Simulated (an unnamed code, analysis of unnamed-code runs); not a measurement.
# CdP2 (Pna2_1), nudged elastic band: Cd_i hop between interstitial places (q = +2), part 4 of 4

Wanted: path and barrier of a jump of Cd in CdP2 (Pna2_1) at charge +2. The case: Cd_i hop between interstitial places, in a cell of 48 host atoms with 1 Cd put in.

unnamed code; plane-wave PAW DFT, PBEsol; nudged elastic band between two relaxed defect structures at fixed charge in a uniform background.

So far: The starting structure; Relaxation of the start point, charge +2; Relaxation of the end point, charge +2; Nudged elastic band, charge +2.

**4. Nudged elastic band, charge +2 (continued)**

The path, image by image:

```
image  path (Å)  energy (eV)      Cd49: x, y, z (Å)
    0     0.000       0.0000   -8.486, 6.539, 0.235
    1     1.366       0.0331  -7.925, 7.426, -0.372
    2     2.732       0.4200  -7.363, 7.516, -1.221
    3     4.098       0.7022  -7.296, 6.759, -2.058
    4     5.594       0.5113  -7.301, 5.771, -2.914
    5     7.089       0.0465  -6.905, 4.870, -2.949
    6     8.585       0.0000  -6.304, 3.861, -2.330
```

Numbers from this step:

```yaml
free_energy: -162828.2406 eV
barrier_forward: 0.7022 eV
barrier_backward: 0.7022 eV
end_less_start: 3.82e-5 eV
hop_length: 4.302 Å
```

Track of the atom that was set to move:

| image | x (Å) | y (Å) | z (Å) | nearest neighbour | distance (Å) |
| --- | --- | --- | --- | --- | --- |
| 0 | -8.486 | 6.539 | 0.235 | P | 2.61 |
| 1 | -7.925 | 7.426 | -0.372 | P | 2.579 |
| 2 | -7.363 | 7.516 | -1.221 | P | 2.579 |
| 3 | -7.296 | 6.759 | -2.058 | P | 2.466 |
| 4 | -7.301 | 5.771 | -2.914 | P | 2.623 |
| 5 | -6.905 | 4.87 | -2.949 | P | 2.604 |
| 6 | -6.304 | 3.861 | -2.33 | P | 2.61 |

The band met its tolerance of 0.05 eV/Å after 32 iterations, with image 3 on top (the start counts as 0). Cd49, which moves farthest between the ends, has 4 P at 2.61 to 2.95 Å and 2 Cd at 2.77 to 2.81 Å nearest at the start and 4 P at 2.47 to 2.73 Å and 1 Cd at 2.77 Å at the top. In at least one step between neighbouring images a covalent bond changes partner or an atom goes far. The images sample such a step coarsely, so the top may lie higher.

**5. Single point at the start point, PBEsol, denser k-mesh**

Three single points on a mesh of more k-points (start, top, end) test the sampling. The start is shown; top and end are run alike.

This step: plane-wave PAW DFT, PBEsol; single point of a defect supercell on a structure of the PBEsol path.

qp2.start.mesh/input.yaml reads:

```yaml
crystal:
  lattice:
    - [9.85872724, 5.38505532, 0.0]
    - [-9.85872724, 5.38505532, 0.0]
    - [0.0, 0.0, 10.31315542]
  atoms:
    - { symbol: Cd, position: [0.39600361, 0.02627644, 0.14129316] }
    - { symbol: Cd, position: [0.87043732, 0.51984189, 0.12930013] }
[... 4 atom lines left out ...]
    - { symbol: Cd, position: [0.0240908, 0.87187257, 0.37587296] }
[... 3 atom lines left out ...]
    - { symbol: P, position: [0.13171614, 0.63877435, 0.05896912] }
[... 4 atom lines left out ...]
    - { symbol: P, position: [0.86603718, 0.86452331, 0.05009324] }
[... 1 atom line left out ...]
    - { symbol: P, position: [0.84216085, 0.71693268, 0.20444345] }
[... 12 atom lines left out ...]
    - { symbol: Cd, position: [-0.00427523, 0.81605526, 0.86056088] }
[... 10 atom lines left out ...]
    - { symbol: P, position: [0.82051793, 0.69971609, 0.68914582] }
[... 1 atom line left out ...]
    - { symbol: P, position: [0.66505291, 0.78374953, 0.94947685] }
[... 2 atom lines left out ...]
    - { symbol: P, position: [0.21961814, 0.83436597, 0.95234915] }
    - { symbol: P, position: [0.71903885, 0.3422752, 0.95353259] }
    - { symbol: Cd, position: [0.17675103, 1.03746972, 0.02281565] }
total_charge: 2
basis:
  ecutwfc: 420
  xc_grid: 2
hamiltonian:
  xc: pbesol
kpoints:
  mp_grid: { grid: [2, 2, 2], shift: [0.5, 0.5, 0.5] }
scf:
  occupations: { method: fixed }
  max_iter: 100
output:
  forces: true
  eigenvalues: true
checkpoint:
  write: "../qp2.start.mesh.run"
  compress: false
  write_wavefunctions: false
  write_every: 100000
```

The run is started by

```sh
> dft run input.yaml --threads 4 --pin off --max-ram 7536MiB --backend cpu --events-out ev --progress --plain --runs-dir out
```

Numbers of over 12 decimals in the logs are rounded to 6 here.

The program printed:

```text
[...]
Crystal: 49 atoms, lattice volume = 1095.047 Å³
Basis set: ecut = 420 eV, 21327 PW (Γ), exchange–correlation on 160×160×144 points (8 copies of the dense FFT grid, shifted against one another)
Bands: 299, of which v1, the nominal top of the filled ones, is band 249 counted from 1 (248 counted from 0)
Symmetry: 1 space group operations
[...]
k-points: 4 of 8 (time reversal used)
[...]
SCF iter   1: F=—  HF=-162832.579210 eV  |F-HF|=—  |Δ(HF+E_count)|=         —  Δρ=1.55e-2  dr2=3.61e0  ethr=1.77e-3  ⟨swp⟩=6.0  Hψ=4288  notcnv=0  defer=192
[...]
SCF iter   3: F=—  HF=-162831.422240 eV  |F-HF|=—  |Δ(HF+E_count)|=   5.34e-2  Δρ=1.40e-3  dr2=2.87e-2  ethr=4.35e-5  ⟨swp⟩=3.0  Hψ=1581  notcnv=0  defer=148
[...]
Internal energy: -162831.420141 eV  (E = F + TS)
E sigma→0 (E₀):  -162831.420141 eV
Fermi energy:    7.578360 eV
[...]
--- Forces (eV/Å), atoms counted from 1 ---
  atom   1  Cd     0.02627532     0.06459893     0.01880701
  atom   2  Cd    -0.06171661     0.03485313     0.00735255
  [... 4 atoms left out ...]
  atom   7  Cd     0.06341431     0.03116895     0.01651585
  [... 3 atoms left out ...]
  atom  11  P      0.07480544    -0.12563358    -0.03918720
  [... 4 atoms left out ...]
  atom  16  P     -0.00819137     0.06952611    -0.01889587
  [... 1 atom left out ...]
  atom  18  P      0.10444419    -0.01742765    -0.00600887
  [... 12 atoms left out ...]
  atom  31  Cd     0.12093063    -0.01034786     0.00143944
  [... 10 atoms left out ...]
  atom  42  P      0.02429055    -0.02146183    -0.03774967
  [... 4 atoms left out ...]
  atom  47  P     -0.00492534    -0.00744063    -0.00631842
  atom  48  P     -0.06183043    -0.00625955    -0.01532354
  atom  49  Cd    -0.03398813     0.03956628    -0.00246981
  max |Σ_I F_I| component: 2.05e-5 eV/Å
--- Band table (eV) ---
[...]
[... further k-points left out ...]
[key lines of the parts left out:]
SCF converged after 9 iterations
Free energy (F): -162831.420141 eV
```

The job ended after 19 s (4 threads of AMD EPYC 9R45, shared host; peak memory 5.3 GiB).

Read from the output:

```
free energy : -162831.4201 eV
```

**6. Barrier from single points, PBEsol, denser k-mesh**

Analysis of the runs above: barrier from PBEsol single points on the PBEsol path.

It gives:

| Quantity | Value |
| --- | --- |
| barrier forward | 0.8811 eV |
| barrier backward | 0.8808 eV |
| end less start | 2.86e-4 eV |

This gives 0.881 eV against the band's 0.702 eV (backward 0.881 against 0.702 eV), so the sampling matters here.

**7. What came out**

* barrier forward: 0.70 eV (in doubt, see below)
* barrier backward: 0.70 eV
* end less start: 0.00 eV
* hop length: 4.30 Å
* band iterations, as the log counts them: 32
* barrier from single points, PBEsol, denser k-mesh: 0.88 eV (in doubt, see below)

**Reading.** The top of the band lies 0.70 eV above the start and 0.70 eV above the end, which are alike in energy and neighbours. In at least one step between neighbouring images a covalent bond changes partner or an atom goes far. The images sample such a step coarsely, so the top may lie higher. On the mesh of more k-points the top lies 0.88 eV above the start and 0.88 eV above the end, so the band's own sampling is not converged. At the top Cd49 stands 2.47 Å from its nearest P, 0.14 Å closer than at the start. No image-charge correction is applied; it largely cancels along a path if the charge stays localised alike. What this leaves open: sampling at the zone centre alone can move energies of charged and open-shell states by tenths of an eV or more in cells of this size; spin–orbit coupling, which can matter with heavy atoms, is left out.

[Logs are printed without paths, hosts, clocks, repeated set-up lines and the standing remarks that a program may print on its own settings, such as how far it seeks lower states.]

[Hosts, paths, dates, database ids (printed as entryN), source tags and the programs' standing remarks are cut or masked in the printed files.]
